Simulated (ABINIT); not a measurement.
# Ba2TaBiO6 (R-3): G0W0 in ABINIT against the k mesh

Aim: move the k mesh of a G0W0 run on Ba2TaBiO6 (R-3) over a wide range.

Main program and level: ABINIT 10.8.3; LDA and many-body steps on it, plane waves.

### Step 1. The starting structure

Symmetry: R-3, No. 148, trigonal system. Conventional cell: a = 6.151 Å, b = 6.151 Å, c = 14.869 Å, α = 90.00°, β = 90.00°, γ = 120.00°. Ba has 12 O at 2.76 to 3.40 Å nearest. Nearest to Ta lie 6 O at 2.01 Å. Nearest to Bi lie 6 O at 2.36 Å. Nearest to O lie 1 Ta at 2.01 Å and 1 Bi at 2.36 Å and 4 Ba at 2.76 to 3.40 Å. Farther neighbours and most contacts between anions are not listed.

The cell and positions are those that the Materials Project relaxed with its own functionals (PBE, PBE+U or r2SCAN), kept fixed. Spin-orbit coupling is left out unless a step names it.

### Step 2. Empty states on the mesh, 2×2×2 mesh, 515 bands

This step: ABINIT 10.8.3; DFT, LDA, plane waves, norm-conserving pseudopotentials.

The sums over transitions need many empty states on a uniform mesh; this step solves for them.

Contents of run.abi:

```
acell 3*1.0 Angstrom
rprim 
  3.075626834241 1.775713980676 4.956223105800
  -3.075626834241 1.775713980676 4.956223105800
  0.000000000000 -3.551427961352 4.956223105800
ntypat 4
znucl 56 73 83 8
natom 10
typat 1 1 2 3 4 4 4 4 4 4
xred 
  0.748816000000 0.748816000000 0.748816000000
  0.251184000000 0.251184000000 0.251184000000
  0.500000000000 0.500000000000 0.500000000000
  0.000000000000 0.000000000000 0.000000000000
  0.725510000000 0.218856000000 0.322035000000
  0.218856000000 0.322035000000 0.725510000000
  0.322035000000 0.725510000000 0.218856000000
  0.274490000000 0.781144000000 0.677965000000
  0.677965000000 0.274490000000 0.781144000000
  0.781144000000 0.677965000000 0.274490000000
pp_dirpath "pseudos"
pseudos "Ba.upf, Ta.upf, Bi.upf, O.upf"
ecut 36
ngkpt 2 2 2
nshiftk 1
shiftk 0 0 0
kptopt 1
chksymbreak 0
iscf -2
irdden 1
istwfk *1
nband 515
nbdbuf 46
tolwfr 1e-09
nstep 60
prtvol 0
indata_prefix "in"
outdata_prefix "out"
tmpdata_prefix "tmp"
```

On the command line:

```console
> OMP_NUM_THREADS=2 mpirun -n 4 abinit run.abi > log
```

Numbers of over 12 decimals in the logs are rounded to 6 here.

The log of the run:

```text
.Version 10.8.3 of ABINIT. v10.8.2 released Aug 2026.

 Symmetries : space group R-3 (#148); Bravais hR (rhombohedral)
[... echo of the input left out ...]
== DATASET  1 ==================================================================
-   mpi_nproc: 4, omp_nthreads: 2 (-1 if OMP is not activated)

--- !DatasetInfo
iteration_state: {dtset: 1, }
dimensions: {natom: 10, nkpt: 4, mband: 515, nsppol: 1, nspinor: 1, nspden: 1, mpw: 11312, }
cutoff_energies: {ecut:  36.0, pawecutdg:  -1.0, }
[...]
4.04642    4.04642    4.04779    4.04780    4.04885    4.05491    4.06035    4.06036
   4.08009    4.09534    4.09592    4.09953    4.10096    4.11707    4.11779    4.11916
   4.12577    4.13057    4.13265
 prteigrs : prtvol=0 or 1, do not print more k-points.

== END DATASET(S) ==============================================================
================================================================================

 -outvars: echo values of variables after computation  --------
            nband         515
             nkpt           4
          spgroup         148
 [... the other variables as echoed above ...]

 Calculation completed.
```

Wall time 7 min (4 MPI ranks of AMD EPYC 9B14 (Zen 4), shared host); peak memory 0.86 GiB.

Numbers from this step:

| Quantity | Value |
| --- | --- |
| gap | 2.566 eV |
| k of the valence top | 0.5, 0.5, 0.5 |
| k of the conduction bottom | 0.5, 0, 0 |
| least direct gap | 2.595 eV |
| k points computed | 4 |
| lowest point of the top converged band, above the valence top | 99.5028 eV |

On this mesh the gap is 2.566 eV.

The density comes from a self-consistent run that is not shown.

### Step 3. Empty states on the mesh, 1×1×1 mesh, 164 bands

Edit run.abi of step 2 so:

```diff
@@ -23,3 +23,3 @@
 ecut 36
-ngkpt 2 2 2
+ngkpt 1 1 1
 nshiftk 1
@@ -31,4 +31,4 @@
 istwfk *1
-nband 515
-nbdbuf 46
+nband 164
+nbdbuf 14
 tolwfr 1e-09
```

On the command line:

```console
> OMP_NUM_THREADS=8 abinit run.abi > log
```

The log of the run:

```text
.Version 10.8.3 of ABINIT. v10.8.2 released Aug 2026.

 Symmetries : space group R-3 (#148); Bravais hR (rhombohedral)
[... echo of the input left out ...]
== DATASET  1 ==================================================================
-   mpi_nproc: 1, omp_nthreads: 8 (-1 if OMP is not activated)

--- !DatasetInfo
iteration_state: {dtset: 1, }
dimensions: {natom: 10, nkpt: 1, mband: 164, nsppol: 1, nspinor: 1, nspden: 1, mpw: 11299, }
cutoff_energies: {ecut:  36.0, pawecutdg:  -1.0, }
[...]
1.55512    1.55633    1.55882    1.55882    1.55949    1.60318    1.61297    1.61297
   1.61441    1.61747    1.61747    1.62670    1.62670    1.64245    1.64571    1.64786
   1.64786    1.64943    1.64944    1.68383

== END DATASET(S) ==============================================================
================================================================================

 -outvars: echo values of variables after computation  --------
            nband         164
             nkpt           1
          spgroup         148
 [... the other variables as echoed above ...]

 Calculation completed.
```

Wall time 58 s (8 threads); peak memory 0.16 GiB; 2.3 min of CPU time.

This step gave:

| Property | Result |
| --- | --- |
| gap | 3.957 eV |
| k of the valence top | 0, 0, 0 |
| k of the conduction bottom | 0, 0, 0 |
| least direct gap | 3.957 eV |
| k points computed | 1 |
| lowest point of the top converged band, above the valence top | 38.57 eV |

On this mesh the gap is 3.957 eV.

### Step 4. Empty states on the mesh, 4×4×4 mesh, 164 bands

Edit run.abi of step 3 so:

```diff
@@ -23,3 +23,3 @@
 ecut 36
-ngkpt 1 1 1
+ngkpt 4 4 4
 nshiftk 1
```

On the command line:

```console
> OMP_NUM_THREADS=1 mpirun -n 8 abinit run.abi > log
```

The log of the run:

```text
.Version 10.8.3 of ABINIT. v10.8.2 released Aug 2026.

 Symmetries : space group R-3 (#148); Bravais hR (rhombohedral)
[... echo of the input left out ...]
== DATASET  1 ==================================================================
-   mpi_nproc: 8, omp_nthreads: 1 (-1 if OMP is not activated)

--- !DatasetInfo
iteration_state: {dtset: 1, }
dimensions: {natom: 10, nkpt: 14, mband: 164, nsppol: 1, nspinor: 1, nspden: 1, mpw: 11328, }
cutoff_energies: {ecut:  36.0, pawecutdg:  -1.0, }
[...]
1.55512    1.55633    1.55882    1.55882    1.55949    1.60318    1.61297    1.61297
   1.61441    1.61747    1.61747    1.62670    1.62670    1.64245    1.64571    1.64786
   1.64786    1.64943    1.64944    1.68383
 prteigrs : prtvol=0 or 1, do not print more k-points.

== END DATASET(S) ==============================================================
================================================================================

 -outvars: echo values of variables after computation  --------
            nband         164
             nkpt          14
          spgroup         148
 [... the other variables as echoed above ...]

 Calculation completed.
```

Wall time 2.7 min (8 MPI ranks); peak memory 1.4 GiB.

Numbers from this step:

* gap: 2.566 eV
* k of the valence top: 0.5, 0.5, 0.5
* k of the conduction bottom: 0.5, 0, 0
* least direct gap: 2.595 eV
* k points computed: 14
* lowest point of the top converged band, above the valence top: 36.82 eV

On this mesh the gap is 2.566 eV.

### Step 5. Screening, 1×1×1 mesh, 150 bands, screening to 130.6 eV

The RPA dielectric matrix is built and inverted for each q.

This step: RPA screening on LDA, plane waves, norm-conserving pseudopotentials.

Edit run.abi of step 4 so:

```diff
@@ -23,3 +23,3 @@
 ecut 36
-ngkpt 4 4 4
+ngkpt 1 1 1
 nshiftk 1
@@ -28,10 +28,11 @@
 chksymbreak 0
-iscf -2
-irdden 1
 istwfk *1
-nband 164
-nbdbuf 14
-tolwfr 1e-09
-nstep 60
-prtvol 0
+occopt 1
+irdwfk 1
+optdriver 3
+nband 150
+ecuteps 4.8
+inclvkb 2
+awtr 1
+symchi 1
 indata_prefix "in"
```

The log of the run:

```text
.Version 10.8.3 of ABINIT. v10.8.2 released Aug 2026.

 Symmetries : space group R-3 (#148); Bravais hR (rhombohedral)
[... echo of the input left out ...]
== DATASET  1 ==================================================================
-   mpi_nproc: 8, omp_nthreads: 1 (-1 if OMP is not activated)

--- !DatasetInfo
iteration_state: {dtset: 1, }
dimensions: {natom: 10, nkpt: 1, mband: 150, nsppol: 1, nspinor: 1, nspden: 1, mpw: 11299, }
cutoff_energies: {ecut:  36.0, pawecutdg:  -1.0, }
electrons: {nelect:   8.40000000E+01, charge:   0.00000000E+00, occopt:   1.00000000E+00, tsmear:   1.00000000E-02, }

 SCREENING: Calculation of the susceptibility and dielectric matrices

 Based on a program developped by R.W. Godby, V. Olevano, G. Onida, and L. Reining.
 Incorporated in ABINIT by V. Olevano, G.-M. Rignanese, and M. Torrent.
.Using double precision arithmetic ; gwpc =  8

[... cell and pseudopotentials left out ...]
--------------------------------------------------------------------------------

 ==== K-mesh for the wavefunctions ====
 Number of points in the irreducible wedge :     1
[... list of points left out ...]
 Together with  6 symmetry operations and time-reversal symmetry
 yields     1 points in the full Brillouin Zone.

 ==== Q-mesh for the screening function ====
 Number of points in the irreducible wedge :     1
[... list of points left out ...]
 Together with  6 symmetry operations and time-reversal symmetry
 yields     1 points in the full Brillouin Zone.

 setmesh: FFT mesh size selected  =    45x   45x   45
          total number of points  =        91125

 vcoul_init : cutoff-mode = AUXILIARY_FUNCTION
 q-points for optical limit:   1
     1)      0.000010    0.000020    0.000030

- screening: taking advantage of time-reversal symmetry
- Maximum band index for partially occupied states nbvw = 42
- Remaining bands to be divided among processors   nbcw = 108
- Number of bands treated by each node ~13

 Number of electrons calculated from density =   84.0000; Expected =   84.0000
 average of density, n =  0.076643
 r_s =    1.4604
 omega_plasma =   26.7050 [eV]

 calculating chi0 at frequencies [eV] :
  1    0.000000E+00    0.000000E+00
  2    0.000000E+00    2.670500E+01

--------------------------------------------------------------------------------
  q-point number  1        q = ( 0.000000, 0.000000, 0.000000) [r.l.u.]
--------------------------------------------------------------------------------
[... chi0 elements left out ...]
 For q-point:  0.000010 0.000020 0.000030
  dielectric constant =   6.0308
  dielectric constant without local fields =   6.7061

  Average fulfillment of the sum rule on Im[epsilon] for q-point    1 :     53.48  [%]
[... wings left out ...]
== END DATASET(S) ==============================================================
================================================================================

 -outvars: echo values of variables after computation  --------
           etotal      0.0000000000E+00
            nband         150
             nkpt           1
          spgroup         148
 [... the other variables as echoed above ...]

 Calculation completed.
```

Wall time 10 s (8 MPI ranks); peak memory 3.2 GiB; 81 s of CPU time.

This step gave:

```yaml
eps_infinity_with_local_fields_on_this_mesh_along_the_program_s_q_direction: 6.031
the_same_without_local_fields: 6.706
plasma_frequency: 26.70 eV
plane_waves_in_the_screening_matrix: 537
```

Local fields lower ε∞ by 10 %. On a Γ-centred mesh this coarse the value itself is usually too large, while a short band sum pulls it down.

### Step 6. 1×1×1

This step: G0W0 on LDA, plane waves, norm-conserving pseudopotentials.

Edit run.abi of step 5 so:

```diff
@@ -31,8 +31,15 @@
 irdwfk 1
-optdriver 3
+optdriver 4
 nband 150
+gwcalctyp 0
+ecutsigx 36
+symsigma 1
+nkptgw 1
+kptgw 
+  0.0000000000 0.0000000000 0.0000000000
+bdgw 
+  40 44
 ecuteps 4.8
-inclvkb 2
-awtr 1
-symchi 1
+irdscr 1
+ppmodel 1
 indata_prefix "in"
```

The log of the run:

```text
.Version 10.8.3 of ABINIT. v10.8.2 released Aug 2026.

 Symmetries : space group R-3 (#148); Bravais hR (rhombohedral)
[... echo of the input left out ...]
== DATASET  1 ==================================================================
-   mpi_nproc: 8, omp_nthreads: 1 (-1 if OMP is not activated)

--- !DatasetInfo
iteration_state: {dtset: 1, }
dimensions: {natom: 10, nkpt: 1, mband: 150, nsppol: 1, nspinor: 1, nspden: 1, mpw: 11299, }
cutoff_energies: {ecut:  36.0, pawecutdg:  -1.0, }
electrons: {nelect:   8.40000000E+01, charge:   0.00000000E+00, occopt:   1.00000000E+00, tsmear:   1.00000000E-02, }

 SIGMA: Calculation of the GW corrections

 Based on a program developped by R.W. Godby, V. Olevano, G. Onida, and L. Reining.
 Incorporated in ABINIT by V. Olevano, G.-M. Rignanese, and M. Torrent.
.Using double precision arithmetic ; gwpc =  8

[... cell and pseudopotentials left out ...]
--------------------------------------------------------------------------------

 ==== K-mesh for the wavefunctions ====
 Number of points in the irreducible wedge :     1
[... list of points left out ...]
 Together with  6 symmetry operations and time-reversal symmetry
 yields     1 points in the full Brillouin Zone.

 ==== Q-mesh for screening function ====
 Number of points in the irreducible wedge :     1
[... list of points left out ...]
 Together with  6 symmetry operations and time-reversal symmetry
 yields     1 points in the full Brillouin Zone.

 vcoul_init : cutoff-mode = AUXILIARY_FUNCTION
 q-points for optical limit:   1
     1)      0.000010    0.000020    0.000030
 setmesh: FFT mesh size selected  =    64x   64x   64
          total number of points  =       262144

 Number of electrons calculated from density =   84.0000; Expected =   84.0000
 average of density, n =  0.076643
 r_s =    1.4604
 omega_plasma =   26.7050 [eV]

 === KS Band Gaps ===
  >>>> For spin  1
   Minimum direct gap =   3.9573 [eV], located at k-point      :   0.0000  0.0000  0.0000
   Fundamental gap    =   3.9573 [eV], Top of valence bands at :   0.0000  0.0000  0.0000
                                       Bottom of conduction at :   0.0000  0.0000  0.0000
 SIGMA fundamental parameters:
 PLASMON POLE MODEL  1
 number of plane-waves for SigmaX                11299
 number of plane-waves for SigmaC and W            537
 number of plane-waves for wavefunctions         11299
 number of bands                                   150
 number of independent spin polarizations            1
 number of spinorial components                      1
 number of k-points in IBZ                           1
 number of q-points in IBZ                           1
 number of symmetry operations                       6
 number of k-points in BZ                            1
 number of q-points in BZ                            1
 number of frequencies for dSigma/dE                 9
 frequency step for dSigma/dE [eV]                0.25
 number of omega for Sigma on real axis              0
 max omega for Sigma on real axis  [eV]           0.00
 zcut for avoiding poles [eV]                     0.10

 EPSILON^-1 parameters (SCR file):
 dimension of the eps^-1 matrix on file            537
 dimension of the eps^-1 matrix used               537
 number of plane-waves for wavefunctions         11299
 number of bands                                   150
 number of q-points in IBZ                           1
 number of frequencies                               2
 number of real frequencies                          1
 number of imag frequencies                          1

 matrix elements of self-energy operator (all in [eV])

 Perturbative Calculation

--- !SelfEnergy_ee
iteration_state: {dtset: 1, }
kpoint     : [   0.000,    0.000,    0.000, ]
spin       : 1
KS_gap     :    3.957
QP_gap     :    4.997
Delta_QP_KS:    1.040
data: !SigmaeeData |
     Band     E0 <VxcDFT>   SigX SigC(E0)      Z dSigC/dE  Sig(E)    E-E0       E
       40   4.666 -18.897 -24.946   5.932   0.754  -0.327 -18.985  -0.088   4.579
       41   4.666 -18.897 -24.946   5.932   0.754  -0.327 -18.985  -0.088   4.579
       42   5.059 -19.290 -24.679   5.384   0.759  -0.317 -19.294  -0.004   5.055
       43   9.016 -12.948  -8.163  -3.514   0.815  -0.227 -11.912   1.036  10.052
       44   9.195 -15.316  -9.132  -4.044   0.803  -0.245 -13.597   1.718  10.914

 New Fermi energy :        2.627748E-01 Ha ,    7.150467E+00 eV

 === QP Band Gaps ===
  >>>> For spin  1
   Minimum direct gap =   4.9970 [eV], located at k-point      :   0.0000  0.0000  0.0000
   Fundamental gap    =   4.9970 [eV], Top of valence bands at :   0.0000  0.0000  0.0000
                                       Bottom of conduction at :   0.0000  0.0000  0.0000

== END DATASET(S) ==============================================================
================================================================================

 -outvars: echo values of variables after computation  --------
           etotal      0.0000000000E+00
            nband         150
             nkpt           1
          spgroup         148
 [... the other variables as echoed above ...]

 Calculation completed.
```

Wall time 5.5 s (8 MPI ranks); peak memory 0.41 GiB; 42 s of CPU time.

This step gave:

```
G0W0 gap on the points computed              : 4.997 eV
starting gap on the mesh                     : 3.957 eV
k of the valence top                         : 0, 0, 0
k of the conduction bottom                   : 0, 0, 0
Z at the valence top                         : 0.759
Z at the conduction bottom                   : 0.815
least direct G0W0 gap on the computed points : 4.997 eV
```

### Step 7. Screening, 2×2×2 mesh, 150 bands, screening to 130.6 eV

This step: RPA screening on LDA, plane waves, norm-conserving pseudopotentials.

Edit run.abi of step 6 so:

```diff
@@ -23,3 +23,3 @@
 ecut 36
-ngkpt 1 1 1
+ngkpt 2 2 2
 nshiftk 1
@@ -31,15 +31,8 @@
 irdwfk 1
-optdriver 4
+optdriver 3
 nband 150
-gwcalctyp 0
-ecutsigx 36
-symsigma 1
-nkptgw 1
-kptgw 
-  0.0000000000 0.0000000000 0.0000000000
-bdgw 
-  40 44
 ecuteps 4.8
-irdscr 1
-ppmodel 1
+inclvkb 2
+awtr 1
+symchi 1
 indata_prefix "in"
```

The log of the run:

```text
.Version 10.8.3 of ABINIT. v10.8.2 released Aug 2026.

 Symmetries : space group R-3 (#148); Bravais hR (rhombohedral)
[... echo of the input left out ...]
== DATASET  1 ==================================================================
-   mpi_nproc: 8, omp_nthreads: 1 (-1 if OMP is not activated)

--- !DatasetInfo
iteration_state: {dtset: 1, }
dimensions: {natom: 10, nkpt: 4, mband: 150, nsppol: 1, nspinor: 1, nspden: 1, mpw: 11312, }
cutoff_energies: {ecut:  36.0, pawecutdg:  -1.0, }
electrons: {nelect:   8.40000000E+01, charge:   0.00000000E+00, occopt:   1.00000000E+00, tsmear:   1.00000000E-02, }

 SCREENING: Calculation of the susceptibility and dielectric matrices

 Based on a program developped by R.W. Godby, V. Olevano, G. Onida, and L. Reining.
 Incorporated in ABINIT by V. Olevano, G.-M. Rignanese, and M. Torrent.
.Using double precision arithmetic ; gwpc =  8

[... cell and pseudopotentials left out ...]
--------------------------------------------------------------------------------

 ==== K-mesh for the wavefunctions ====
 Number of points in the irreducible wedge :     4
[... list of points left out ...]
 Together with  6 symmetry operations and time-reversal symmetry
 yields     8 points in the full Brillouin Zone.

 ==== Q-mesh for the screening function ====
 Number of points in the irreducible wedge :     4
[... list of points left out ...]
 Together with  6 symmetry operations and time-reversal symmetry
 yields     8 points in the full Brillouin Zone.

 setmesh: FFT mesh size selected  =    45x   45x   45
          total number of points  =        91125

 vcoul_init : cutoff-mode = AUXILIARY_FUNCTION
 q-points for optical limit:   1
     1)      0.000010    0.000020    0.000030

- screening: taking advantage of time-reversal symmetry
- Maximum band index for partially occupied states nbvw = 42
- Remaining bands to be divided among processors   nbcw = 108
- Number of bands treated by each node ~13

 Number of electrons calculated from density =   84.0000; Expected =   84.0000
 average of density, n =  0.076643
 r_s =    1.4604
 omega_plasma =   26.7050 [eV]

 calculating chi0 at frequencies [eV] :
  1    0.000000E+00    0.000000E+00
  2    0.000000E+00    2.670500E+01

--------------------------------------------------------------------------------
  q-point number  1        q = ( 0.000000, 0.000000, 0.000000) [r.l.u.]
--------------------------------------------------------------------------------
[... chi0 elements left out ...]
 For q-point:  0.000010 0.000020 0.000030
  dielectric constant =   6.5540
  dielectric constant without local fields =   7.1567

  Average fulfillment of the sum rule on Im[epsilon] for q-point    1 :     53.82  [%]
[... wings left out ...]
  q-point number  2        q = ( 0.500000, 0.000000, 0.000000) [r.l.u.]
--------------------------------------------------------------------------------
[... chi0 elements left out ...]
  Average fulfillment of the sum rule on Im[epsilon] for q-point    2 :     61.68  [%]

 [... 2 further q-points ...]
```

Wall time 43 s (8 MPI ranks); peak memory 5.2 GiB.

This step gave:

```
ε∞ with local fields, on this mesh, along the program's q direction : 6.554
the same without local fields                                       : 7.157
plasma frequency                                                    : 26.70 eV
plane waves in the screening matrix                                 : 537
```

(Part 1 of 2 ends here.)

[Paths, hosts, dates, memory and timing lines, banners, echoed tables and standing remarks are left out of the program output.]

[Logs are printed without paths, hosts, clocks, repeated set-up lines and the standing remarks that a program may print on its own settings, such as how far it seeks lower states.]

[Runs of the session that timed out or met a known fault of the program may be left out.]

[Hosts, paths, dates, database ids (printed as entryN), source tags and the programs' standing remarks are cut or masked in the printed files.]

[G0W0 gaps are taken among the corrected bands and points alone; a level outside them can change the order at an edge.]

[Where the unnamed code stands beside ABINIT at settings called matched, ABINIT's density can come from a denser mesh and the files from another edition; pairs whose starting gaps differed by over 0.03 eV were left out, so agreement reads better than it is.]
